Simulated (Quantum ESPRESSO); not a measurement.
# Bands by layer and vacuum level of monolayer T-TaS2, strain -2 %, part 2 of 4

How far below the vacuum do the levels of monolayer T-TaS2, strain -2 % lie, and where along the normal do they sit? The plain 1×1 cell leaves out the charge-density wave that the real sheet forms. Spin–orbit coupling is left out of the bands unless a step names it.

Quantum ESPRESSO 7.5; DFT, PBEsol, plane waves, ultrasoft GBRV pseudopotentials, scalar-relativistic.

So far: Starting point; Relaxing the atoms.

## Step 3: Self-consistent run

The self-consistent run comes first.

scf.in reads:

```
&control
  calculation = 'scf'
  prefix = 'pes'
  outdir = './tmp'
  pseudo_dir = './pp'
  tprnfor = .true.
/
&system
  ibrav = 0
  nat = 3
  ntyp = 2
  ecutwfc = 40.0
  ecutrho = 200.0
  occupations = 'smearing'
  nbnd = 21
  smearing = 'fd'
  degauss = 0.00147
  nspin = 2
  starting_magnetization(2) = -0.046
/
&electrons
  conv_thr = 1.8e-08
  mixing_beta = 0.3
  electron_maxstep = 120
  mixing_mode = 'local-TF'
/
ATOMIC_SPECIES
S 32.0600 s_pbesol_v1.4.uspp.F.UPF
Ta 180.9479 ta_pbesol_v1.uspp.F.UPF
CELL_PARAMETERS angstrom
 3.283000050 0.000000000 0.000000000
 -1.641500030 2.843160120 0.000000000
 0.000000000 0.000000000 17.929999740
ATOMIC_POSITIONS crystal
S 0.333333330 0.666666670 0.586338320
Ta 0.000000000 0.000000000 0.500000000
S 0.666666670 0.333333330 0.413661680
K_POINTS automatic
12 12 1 0 0 0
```

Command:

```sh
$ OMP_NUM_THREADS=1 mpirun -n 4 pw.x -nk 4 -in scf.in > scf.out
```

Log:

```text
[banner, memory and clock lines left out]
Program PWSCF v.7.5 starts

          URL

     Message from routine setup:
     using ibrav=0 with symmetry is DISCOURAGED, use correct ibrav instead

     G-vector sticks info

     bravais-lattice index     =            0
     lattice parameter (alat)  =       6.2040  a.u.
     unit-cell volume          =    1129.4034 (a.u.)^3
     number of atoms/cell      =            3
     number of atomic types    =            2
     number of electrons       =        25.00
     number of Kohn-Sham states=           21
     kinetic-energy cutoff     =      40.0000  Ry
     charge density cutoff     =     200.0000  Ry
     scf convergence threshold =      1.8E-08
     mixing beta               =       0.3000
     number of iterations used =            8  local-TF  mixing
     Exchange-correlation= SLA  PW   PSX  PSC
                           (   1   4  10   8   0   0   0)

     celldm(1)=   6.203971  celldm(2)=   0.000000  celldm(3)=   0.000000
     celldm(4)=   0.000000  celldm(5)=   0.000000  celldm(6)=   0.000000

     crystal axes: (cart. coord. in units of alat)
               a(1) = (   1.000000   0.000000   0.000000 )
               a(2) = (  -0.500000   0.866025   0.000000 )
               a(3) = (   0.000000   0.000000   5.461468 )

     reciprocal axes: (cart. coord. in units 2 pi/alat)
               b(1) = (  1.000000  0.577351 -0.000000 )
               b(2) = (  0.000000  1.154701  0.000000 )
               b(3) = (  0.000000 -0.000000  0.183101 )

     PseudoPot. # 1 for S  read from file:
     ./pp/s_pbesol_v1.4.uspp.F.UPF
     Pseudo is Ultrasoft + core correction, Zval =  6.0
     Generated by new atomic code, or converted to UPF format
     Using radial grid of  907 points,  6 beta functions with:
                l(1) =   0
                l(2) =   0
                l(3) =   1
                l(4) =   1
                l(5) =   2
                l(6) =   2
     Q(r) pseudized with  8 coefficients,  rinner =    1.300   1.300   1.300
                                                       1.300   1.300

     PseudoPot. # 2 for Ta read from file:
     ./pp/ta_pbesol_v1.uspp.F.UPF
     Pseudo is Ultrasoft + core correction, Zval = 13.0
     Generated by new atomic code, or converted to UPF format
     Using radial grid of  921 points,  7 beta functions with:
                l(1) =   0
                l(2) =   0
                l(3) =   1
                l(4) =   1
                l(5) =   2
                l(6) =   2
                l(7) =   3
     Q(r) pseudized with  6 coefficients,  rinner =    1.300   1.300   1.300
                                                       1.300   1.300   1.300
                                                       1.300

     atomic species   valence    mass     pseudopotential
     S                 6.00    32.06000     S ( 1.00)
     Ta               13.00   180.94790     Ta( 1.00)

     Starting magnetic structure
     atomic species   magnetization
     S               0.000
     Ta             -0.046

     12 Sym. Ops., with inversion, found

   Cartesian axes

     site n.     atom                  positions (alat units)
         1        S      tau(   1) = (  -0.0000000   0.5773500   3.2022680  )
         2        Ta     tau(   2) = (   0.0000000   0.0000000   2.7307340  )
         3        S      tau(   3) = (   0.5000000   0.2886750   2.2592000  )

     number of k points=    19  Fermi-Dirac smearing, width (Ry)=  0.0015
                       cart. coord. in units 2pi/alat
        k(    1) = (   0.0000000   0.0000000   0.0000000), wk =   0.0069444
        k(    2) = (   0.0000000   0.0962251   0.0000000), wk =   0.0416667
        k(    3) = (   0.0000000   0.1924502   0.0000000), wk =   0.0416667
        k(    4) = (   0.0000000   0.2886753   0.0000000), wk =   0.0416667
        k(    5) = (   0.0000000   0.3849004   0.0000000), wk =   0.0416667
        k(    6) = (   0.0000000   0.4811254   0.0000000), wk =   0.0416667
        k(    7) = (   0.0000000  -0.5773505   0.0000000), wk =   0.0208333
        k(    8) = (   0.0833333   0.1443376   0.0000000), wk =   0.0416667
        k(    9) = (   0.0833333   0.2405627   0.0000000), wk =   0.0833333
        k(   10) = (   0.0833333   0.3367878   0.0000000), wk =   0.0833333
        k(   11) = (   0.0833333   0.4330129   0.0000000), wk =   0.0833333
        k(   12) = (   0.0833333   0.5292380   0.0000000), wk =   0.0833333
        k(   13) = (   0.1666667   0.2886753   0.0000000), wk =   0.0416667
        k(   14) = (   0.1666667   0.3849004   0.0000000), wk =   0.0833333
        k(   15) = (   0.1666667   0.4811254   0.0000000), wk =   0.0833333
        k(   16) = (   0.1666667   0.5773505   0.0000000), wk =   0.0416667
        k(   17) = (   0.2500000   0.4330129   0.0000000), wk =   0.0416667
        k(   18) = (   0.2500000   0.5292380   0.0000000), wk =   0.0833333
        k(   19) = (   0.3333333   0.5773505   0.0000000), wk =   0.0138889

     Dense  grid:    53685 G-vectors     FFT dimensions: (  27,  27, 160)

     Smooth grid:    38633 G-vectors     FFT dimensions: (  25,  25, 144)

     Generating pointlists ...
     new r_m :   0.3075 (alat units)  1.9077 (a.u.) for type    1
     new r_m :   0.3075 (alat units)  1.9077 (a.u.) for type    2

     Initial potential from superposition of free atoms

     starting charge      24.9989, renormalised to      25.0000

     negative rho (up, down):  4.465E-02 4.899E-02
     Starting wfcs are   21 randomized atomic wfcs

     per-process dynamical memory:    64.6 Mb

     Self-consistent Calculation

     iteration #  1     ecut=    40.00 Ry     beta= 0.30
     Davidson diagonalization with overlap
     ethr =  1.00E-02,  avg # of iterations =  7.8

     Threshold (ethr) on eigenvalues was too large:
     Diagonalizing with lowered threshold

     Davidson diagonalization with overlap
     ethr =  4.35E-04,  avg # of iterations =  3.2

     negative rho (up, down):  4.528E-02 4.840E-02

     total energy              =    -190.02657608 Ry
     estimated scf accuracy    <       0.11700157 Ry

     total magnetization       =    -0.18 Bohr mag/cell
     absolute magnetization    =     0.20 Bohr mag/cell

     iteration #  2     ecut=    40.00 Ry     beta= 0.30
     Davidson diagonalization with overlap
     ethr =  4.68E-04,  avg # of iterations =  1.0

     negative rho (up, down):  4.744E-02 4.770E-02

     total energy              =    -190.00022427 Ry
     estimated scf accuracy    <       0.06724564 Ry

     total magnetization       =    -0.14 Bohr mag/cell
[...]
Davidson diagonalization with overlap
     ethr =  1.67E-08,  avg # of iterations =  2.0

     negative rho (up, down):  4.900E-02 4.901E-02

     total energy              =    -190.00793082 Ry
     estimated scf accuracy    <       0.00000149 Ry

     total magnetization       =     0.00 Bohr mag/cell
     absolute magnetization    =     0.00 Bohr mag/cell

     iteration # 12     ecut=    40.00 Ry     beta= 0.30
     Davidson diagonalization with overlap
     ethr =  5.96E-09,  avg # of iterations =  5.1

     negative rho (up, down):  4.901E-02 4.901E-02

     total energy              =    -190.00793109 Ry
     estimated scf accuracy    <       0.00000007 Ry

     total magnetization       =     0.00 Bohr mag/cell
     absolute magnetization    =     0.00 Bohr mag/cell

     iteration # 13     ecut=    40.00 Ry     beta= 0.30
     Davidson diagonalization with overlap
     ethr =  2.85E-10,  avg # of iterations =  3.9

     negative rho (up, down):  4.901E-02 4.901E-02

     total energy              =    -190.00793114 Ry
     estimated scf accuracy    <       0.00000003 Ry

     total magnetization       =     0.00 Bohr mag/cell
     absolute magnetization    =     0.00 Bohr mag/cell

     iteration # 14     ecut=    40.00 Ry     beta= 0.30
     Davidson diagonalization with overlap
     ethr =  1.25E-10,  avg # of iterations =  2.0

     negative rho (up, down):  4.901E-02 4.901E-02

     Magnetic moment per site  (integrated on atomic sphere of radius R)
     atom   1 (R=0.307)  charge=  4.2765  magn= -0.0000
     atom   2 (R=0.307)  charge=  9.5482  magn=  0.0003
     atom   3 (R=0.307)  charge=  4.2765  magn= -0.0000

     End of self-consistent calculation

 ------ SPIN UP ------------

          k = 0.0000 0.0000 0.0000 (  4869 PWs)   bands (ev):

   -68.3974 -34.8799 -34.8016 -34.8016 -14.6546 -13.1145  -6.2205  -3.4533
    -3.4533  -2.5145  -0.2445  -0.2445   0.4757   0.4757   0.4897   4.4280
     4.4280   4.6174   4.9340   5.4684   5.8926

          k = 0.0000 0.0962 0.0000 (  4837 PWs)   bands (ev):

   -68.3962 -34.8751 -34.8260 -34.8070 -14.5410 -13.0960  -6.0836  -3.8752
    -3.3964  -2.1758  -1.1436  -0.7186   0.4030   0.9594   0.9721   4.0620
     4.3962   4.7865   5.1119   5.6981   6.4032

          k = 0.0000 0.1925 0.0000 (  4817 PWs)   bands (ev):

   -68.3931 -34.8931 -34.8621 -34.8222 -14.2188 -13.0435  -5.7027  -4.4659
    -3.2790  -2.5741  -1.8277  -1.2817   0.1212   1.4389   1.6025   3.6960
     4.4052   5.2104   5.5779   6.2170   7.2945

          k = 0.0000 0.2887 0.0000 (  4817 PWs)   bands (ev):

   -68.3888 -34.9835 -34.8442 -34.8430 -13.7508 -12.9564  -5.3084  -4.7552
    -3.9283  -3.2453  -1.9148  -1.5859  -0.3446   1.9022   2.0941   3.9532
     4.5668   5.8464   6.2447   6.8331   7.2496

          k = 0.0000 0.3849 0.0000 (  4835 PWs)   bands (ev):

   -68.3844 -35.0725 -34.8639 -34.8263 -13.2969 -12.7796  -5.6470  -4.8909
    -4.2396  -3.3652  -2.3570  -1.6158  -0.7269   2.4760   2.5265   4.7237
     4.7962   6.1754   6.5852   6.6979   7.3263

          k = 0.0000 0.4811 0.0000 (  4834 PWs)   bands (ev):

   -68.3812 -35.1365 -34.8791 -34.8131 -13.0953 -12.4378  -6.4006  -4.9083
    -4.0379  -3.5118  -2.6376  -1.5553  -0.9320   2.9358   3.1935   4.9620
     5.1724   5.7288   5.9888   7.5766   8.0897

          k = 0.0000-0.5774 0.0000 (  4836 PWs)   bands (ev):

   -68.3801 -35.1598 -34.8845 -34.8085 -13.0547 -12.2515  -6.7308  -4.7287
    -4.2377  -3.5714  -2.5742  -1.5269  -1.0075   3.1273   3.7213   4.9647
     5.0185   5.0772   6.7494   7.3061   8.6156

          k = 0.0833 0.1443 0.0000 (  4805 PWs)   bands (ev):

   -68.3941 -34.8704 -34.8662 -34.8186 -14.3227 -13.0608  -5.8207  -4.3177
    -3.3385  -2.0069  -1.9561  -1.3296   0.4564   1.0818   1.5297   3.8682
     4.2295   5.0769   5.4337   6.0633   7.0997

          k = 0.0833 0.2406 0.0000 (  4822 PWs)   bands (ev):

[...]
4.2620   5.5950   6.0156   6.6135   7.7468

          k = 0.0833 0.3368 0.0000 (  4822 PWs)   bands (ev):

[...]
4.8006   6.3255   6.7101   7.0145   7.3097

          k = 0.0833 0.4330 0.0000 (  4835 PWs)   bands (ev):

[...]
5.4384   6.1222   6.6025   7.2735   7.8983

          k = 0.0833 0.5292 0.0000 (  4838 PWs)   bands (ev):

[...]
5.1944   5.7253   6.6735   7.9465   8.3945

          k = 0.1667 0.2887 0.0000 (  4844 PWs)   bands (ev):

[...]
4.7640   6.2032   6.6945   7.1900   7.5554

          k = 0.1667 0.3849 0.0000 (  4826 PWs)   bands (ev):

[...]
5.4839   6.8630   7.0829   7.4672   7.8203

          k = 0.1667 0.4811 0.0000 (  4821 PWs)   bands (ev):

[...]
5.6625   6.6283   7.0182   7.9248   8.4027

          k = 0.1667 0.5774 0.0000 (  4828 PWs)   bands (ev):

[...]
5.3474   6.5549   7.0610   8.5999   8.8878

          k = 0.2500 0.4330 0.0000 (  4816 PWs)   bands (ev):

[...]
------ SPIN DOWN ----------

[...]
k = 0.0000-0.5774 0.0000 (  4836 PWs)   bands (ev):

[...]
k = 0.0833 0.5292 0.0000 (  4838 PWs)   bands (ev):

[...]
5.1946   5.7255   6.6737   7.9466   8.3946

          k = 0.1667 0.2887 0.0000 (  4844 PWs)   bands (ev):

[...]
4.7642   6.2033   6.6945   7.1900   7.5556

          k = 0.1667 0.3849 0.0000 (  4826 PWs)   bands (ev):

[...]
5.4840   6.8631   7.0830   7.4674   7.8204

          k = 0.1667 0.4811 0.0000 (  4821 PWs)   bands (ev):

[...]
5.6627   6.6285   7.0184   7.9249   8.4028

          k = 0.1667 0.5774 0.0000 (  4828 PWs)   bands (ev):

   -68.3789 -35.1291 -34.9417 -34.8038 -12.8493 -12.3110  -6.3107  -4.9353
    -4.0471  -3.6526  -3.2708  -2.6517   0.3142   2.7111   3.1291   4.2172
     5.3476   6.5551   7.0613   8.6000   8.8879

          k = 0.2500 0.4330 0.0000 (  4816 PWs)   bands (ev):

   -68.3799 -35.0919 -34.9543 -34.8080 -12.7214 -12.6486  -5.6516  -5.1083
    -3.9650  -3.7438  -3.6422  -2.6077   1.1714   1.3017   3.4622   3.7831
     5.8796   6.9000   7.6298   7.6611   8.2931

          k = 0.2500 0.5292 0.0000 (  4810 PWs)   bands (ev):

   -68.3783 -35.0947 -34.9915 -34.8016 -12.6593 -12.4190  -5.8122  -5.0974
    -4.4134  -3.6708  -3.4784  -2.9212   1.0909   1.9973   2.8816   4.1796
     5.5009   6.7847   7.7253   8.4791   9.3412

          k = 0.3333 0.5774 0.0000 (  4788 PWs)   bands (ev):

   -68.3777 -35.0505 -35.0505 -34.7991 -12.4886 -12.4886  -5.3063  -5.1588
    -5.1588  -3.4029  -3.4029  -3.2772   1.9220   1.9220   1.9538   4.8637
     4.8637   6.6357   8.7462   8.9716   8.9716

     the Fermi energy is     0.2652 ev

!    total energy              =    -190.00793116 Ry
     estimated scf accuracy    <          1.4E-09 Ry
     smearing contrib. (-TS)   =      -0.00018615 Ry
     internal energy E=F+TS    =    -190.00774502 Ry

     The total energy is F=E-TS. E is the sum of the following terms:
     one-electron contribution =    -811.19561618 Ry
     hartree contribution      =     405.85651498 Ry
     xc contribution           =     -58.81463628 Ry
     ewald contribution        =     274.14599246 Ry

     total magnetization       =     0.00 Bohr mag/cell
     absolute magnetization    =     0.00 Bohr mag/cell

     convergence has been achieved in  14 iterations

     negative rho (up, down):  4.901E-02 4.901E-02

     Forces acting on atoms (cartesian axes, Ry/au):

     atom    1 type  1   force =     0.00000000   -0.00000000    0.00200700
     atom    2 type  2   force =     0.00000000   -0.00000000    0.00000000
     atom    3 type  1   force =     0.00000000    0.00000000   -0.00200700

     Total force =     0.002838     Total SCF correction =     0.000028

     XML data file, charge density, pseudopotentials, collected wavefunctions

                                        0.00s GPU  (     827 calls)
```

Elapsed: 49 s, on 4 MPI ranks of Intel Xeon at 2.70GHz, shared host.

This step gave:

```yaml
free_energy: -2585.1896 eV
fermi_energy: 0.2652 eV
```

## Step 4: Planar potential and vacuum level

pp.x writes the bare plus Hartree potential and average.x takes its planar mean, whose flat part in the vacuum is the vacuum level.

pp.in reads:

```
&inputpp
  prefix = 'pes'
  outdir = './tmp'
  filplot = 'v.dat'
  plot_num = 11
/
```

average.in reads:

```
1
v.dat
1.0
400
3
3.779
```

Command:

```sh
$ OMP_NUM_THREADS=1 pp.x -in pp.in > pp.out
$ OMP_NUM_THREADS=1 average.x < average.in > average.out
```

Log:

```text
[banner, memory and clock lines left out]
Program POST-PROC v.7.5 starts

          URL

     ./tmp/pes.save/

     IMPORTANT: XC functional enforced from input :
     Exchange-correlation= PBESOL
                           (   1   4  10   8   0   0   0)
     Any further DFT definition will be discarded
     Please, verify this is what you really want

     G-vector sticks info

     negative rho (up, down):  4.901E-02 4.901E-02

     Calling punch_plot, plot_num =  11
     Writing data to file  v.dat
     Message from routine chdens:
     namelist plot not found or invalid, exiting

Note: The following floating-point exceptions are signalling: IEEE_DENORMAL
```

It took 5 s on 1 MPI rank.

Numbers from this step:

```yaml
work_function_upper_face: 5.050 eV
work_function_lower_face: 5.050 eV
```

From the Fermi level. Planar mean, electrostatic potential against z:

| z (Å) | planar mean, electrostatic potential (eV) |
| --- | --- |
| 0 | 5.05 |
| 1 | 5.05 |
| 2 | 5.05 |
| 3 | 5.05 |
| 4 | 5.05 |
| 5 | 5.03 |
| 6 | 4.54 |
| 7 | -6.30 |
| 8 | -7.16 |
| 9 | -7.56 |
| 10 | -7.87 |
| 11 | -4.55 |
| 12 | 4.64 |
| 13 | 5.03 |
| 14 | 5.05 |
| 15 | 5.05 |
| 16 | 5.05 |
| 17 | 5.05 |

(Continued in part 3 of 4.)

[Logs are printed without paths, hosts, clocks, repeated set-up lines and the standing remarks that a program may print on its own settings, such as how far it seeks lower states.]

[Hosts, paths, dates, database ids (printed as entryN), source tags and the programs' standing remarks are cut or masked in the printed files.]

[Maps of the electrostatic potential energy from the unnamed code leave out the sawtooth potential of an applied field or a dipole correction, so their vacuum need not be flat; work functions include it.]
